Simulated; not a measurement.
# Zero-field ¹⁷O quadrupole resonance lines of anatase-type SnO₂ and the asymmetry parameter read from their ratio

A nucleus with a quadrupole moment has resonance lines even without a magnet, because the electric field gradient at its site splits its spin levels. To search for such lines, one must know where to tune the spectrometer. Once two lines are found, their ratio gives the asymmetry of the gradient without knowledge of its strength. We work this out for ¹⁷O in SnO₂ with space group I4₁/amd, where each oxygen has three Sn neighbours, the nearest at 2.06 Å. This is the anatase type, treated here as a hypothetical polymorph; ordinary SnO₂ has the rutile structure.

## Levels of a spin 5/2 in a field gradient

For a static gradient and no magnetic field, the Hamiltonian in the principal axes of the gradient is

$$\frac{H_Q}{h}=\frac{\nu_Q}{6}\left[3I_z^2-I(I+1)+\frac{\eta}{2}\left(I_+^2+I_-^2\right)\right],\qquad \nu_Q=\frac{3C_Q}{2I(2I-1)},$$

with $C_Q=eQV_{zz}/h$ and $\eta=(V_{xx}-V_{yy})/V_{zz}$.

At $\eta=0$ the levels are the doublets $\pm1/2$, $\pm3/2$ and $\pm5/2$, at $-\tfrac43$, $-\tfrac13$ and $\tfrac53$ in units of $h\nu_Q$. The allowed lines, $\Delta m=\pm1$, lie at $\nu_Q$ and $2\nu_Q$.

The $\eta$ term joins $m$ to $m\pm2$ and has no element within a doublet, so its first effect is of second order. In units of $h\nu_Q$, the squared matrix elements are $\eta^2/2$ between $\pm1/2$ and $\mp3/2$, and $5\eta^2/18$ between $\pm1/2$ and $\pm5/2$. Dividing by the level distances, 1 and 3, gives the shifts $-\tfrac{16}{27}\eta^2$, $+\tfrac12\eta^2$ and $+\tfrac{5}{54}\eta^2$ for the three doublets in rising order. Hence

$$\nu_1\approx\nu_Q\left(1+\frac{59}{54}\eta^2\right),\qquad \nu_2\approx2\nu_Q\left(1-\frac{11}{54}\eta^2\right).$$

The lower line is hit hardest: its two doublets lie closest, have the larger matrix element and push each other apart.

The exact levels are also within reach of a pocket calculator. The 6×6 matrix falls into two equivalent 3×3 blocks, and with $x=E/(h\nu_Q)$ each gives

$$x^3-\frac73\left(1+\frac{\eta^2}{3}\right)x-\frac{20}{27}\left(1-\eta^2\right)=0 .$$

Newton's method, started from the second-order levels, finds the three roots in a few steps. Their differences times $\nu_Q$ are the exact lines.

## The numbers for oxygen in SnO₂

The field gradient was computed by density-functional theory, with a starting structure taken from the Materials Project. The ratio $R=\nu_2/\nu_1$ in the table comes from the exact lines and plays the part of a measurement.

| quantity | symbol | value | unit | origin |
| --- | --- | --- | --- | --- |
| principal value V_xx of the field gradient (∣V_xx∣ ≤ ∣V_yy∣ ≤ ∣V_zz∣) | $V_{xx}$ | 3.175 | 10²¹ V/m² | computed [1] |
| principal value V_yy of the field gradient (∣V_xx∣ ≤ ∣V_yy∣ ≤ ∣V_zz∣) | $V_{yy}$ | 6.923 | 10²¹ V/m² | computed [1] |
| principal value V_zz of the field gradient (∣V_xx∣ ≤ ∣V_yy∣ ≤ ∣V_zz∣) | $V_{zz}$ | −10.10 | 10²¹ V/m² | computed [1] |
| quadrupole moment of ¹⁷O | $Q$ | −0.02558 | barn | tabulated nuclear quadrupole moment (Pyykkö's 2018 table) |
| nuclear spin of ¹⁷O | $I$ | 2.5 | – | tabulated |
| ratio ν₂/ν₁ of the exact lines, taken as if measured | $R$ | 1.7099 | – | exact diagonalisation of the 6×6 quadrupole matrix with the same C_Q and η |

[1] Computed: unnamed code, PBEsol, k mesh 6×6×6, smearing 0.02 eV, field gradient with PAW reconstruction, scalar-relativistic, positions as given in a cell that the Materials Project relaxed by DFT.

Constants: $h$ = 4.1357×10⁻¹⁵ eV s.

The asymmetry parameter is

$$\eta=\frac{3.175-6.923}{-10.10}=0.3711 .$$

For the coupling constant, one barn is $10^{-28}\ \mathrm{m^2}$. With $h$ in eV s, the elementary charge is absorbed in the unit:

$$|C_Q|=\frac{(0.02558\times10^{-28}\ \mathrm{m^2})(10.10\times10^{21}\ \mathrm{V/m^2})}{4.1357\times10^{-15}\ \mathrm{V\,s}}=6.247\ \mathrm{MHz}.$$

The sign of $C_Q$ would only turn the level scheme upside down and leaves the lines where they are. The quadrupole frequency follows as

$$\nu_Q=\frac{3\times6.247\ \mathrm{MHz}}{2\times2.5\times(2\times2.5-1)}=0.9370\ \mathrm{MHz}.$$

The two lines to order $\eta^2$ are

$$\nu_1=0.9370\ \mathrm{MHz}\times\left(1+\frac{59}{54}\times0.3711^2\right)=1.078\ \mathrm{MHz},$$

$$\nu_2=2\times0.9370\ \mathrm{MHz}\times\left(1-\frac{11}{54}\times0.3711^2\right)=1.821\ \mathrm{MHz}.$$

To go the other way, we divide the two second-order formulas, which removes $\nu_Q$, and solve for the asymmetry:

$$R=\frac{2(1-11\eta^2/54)}{1+59\eta^2/54}\quad\Rightarrow\quad \eta_R=\sqrt{\frac{2-R}{59R/54+22/54}} .$$

With the ratio from the table,

$$\eta_R=\sqrt{\frac{2-1.7099}{(59/54)\times1.7099+22/54}}=0.357 .$$

## What the series misses

| quantity | estimate | reference | unit | estimate less reference |
| --- | --- | --- | --- | --- |
| line 1/2 ↔ 3/2 | 1.078 | 1.068 (a) | MHz | +0.010 (+0.9 %) |
| line 3/2 ↔ 5/2 | 1.821 | 1.827 (a) | MHz | −0.0060 (−0.3 %) |
| asymmetry read back | 0.357 | 0.371 (b) | – | −0.014 |

(a) Exact diagonalisation of the 6×6 quadrupole matrix with the same C_Q and η.

(b) The asymmetry that went into the exact lines.

The reference lines use the same $C_Q$ and $\eta$ as the estimate, so the comparison tests the series and not the field gradient. The series places both lines within one per cent.

The cause of the misses can be shown by going one order further. Putting $x=x_0+x_1\eta^2+x_2\eta^4$ into the cubic gives

$$x_2=\frac{\tfrac79x_1-3x_0x_1^2}{3x_0^2-\tfrac73},$$

which is about $+0.31$, $-0.32$ and $+0.005$ for the three levels in rising order. The next terms are therefore about $-0.63\,\eta^4\nu_Q$ in the first line and $+0.32\,\eta^4\nu_Q$ in the second. Here they amount to roughly $-0.01$ and $+0.006$ MHz, which accounts for both misses.

In the ratio the two errors add. The second-order lines give $1.821/1.078=1.689$, which is 0.021 below the exact ratio. The slope of the second-order formula,

$$\frac{dR}{d\eta}=-\frac{140}{27}\,\frac{\eta}{(1+59\eta^2/54)^2},$$

is about $-1.5$ here, so the formula must lower $\eta$ by about 0.014 to match the given ratio. The asymmetry read back is thus about 4 % too small. This error is avoidable: one solves the cubic for trial values of $\eta$ until the ratio of the lines agrees.

For this computed gradient, the exact lines lie at 1.068 and 1.827 MHz. Because $\eta$ mixes the states, a third, weak line between the outer doublets appears at their sum, about 2.9 MHz.

## The input that limits the accuracy

The limit for a real sample is $V_{zz}$. At fixed $\eta$ all lines are proportional to it, so an error of 5 % in $V_{zz}$ moves each line by 5 %, several times the error of the series. An error of that size is plausible: a shift of a hundredth of an ångström in an Sn–O bond can change the gradient by several per cent, and at oxygen the program used gives gradients a few per cent above those of a second plane-wave program in the same cells. Thermal motion also averages the gradient and typically lowers measured lines by a few per cent up to room temperature, so a search should extend further below the computed frequencies than above them.

The asymmetry matters less. A change of $+0.02$ in $\eta$ raises $\nu_1$ by about 1 % and lowers $\nu_2$ by a few tenths of a per cent. A common scale error in the gradient cancels in $R$, whereas an error in its shape does not.

Run time: 1.7 s on 4 threads of AMD EPYC 7R43 (Zen 3), shared host (SCF and fields at the nuclei, PBEsol, SnO2, 6 atoms, k-mesh 6×6×6, cutoff 420 eV).
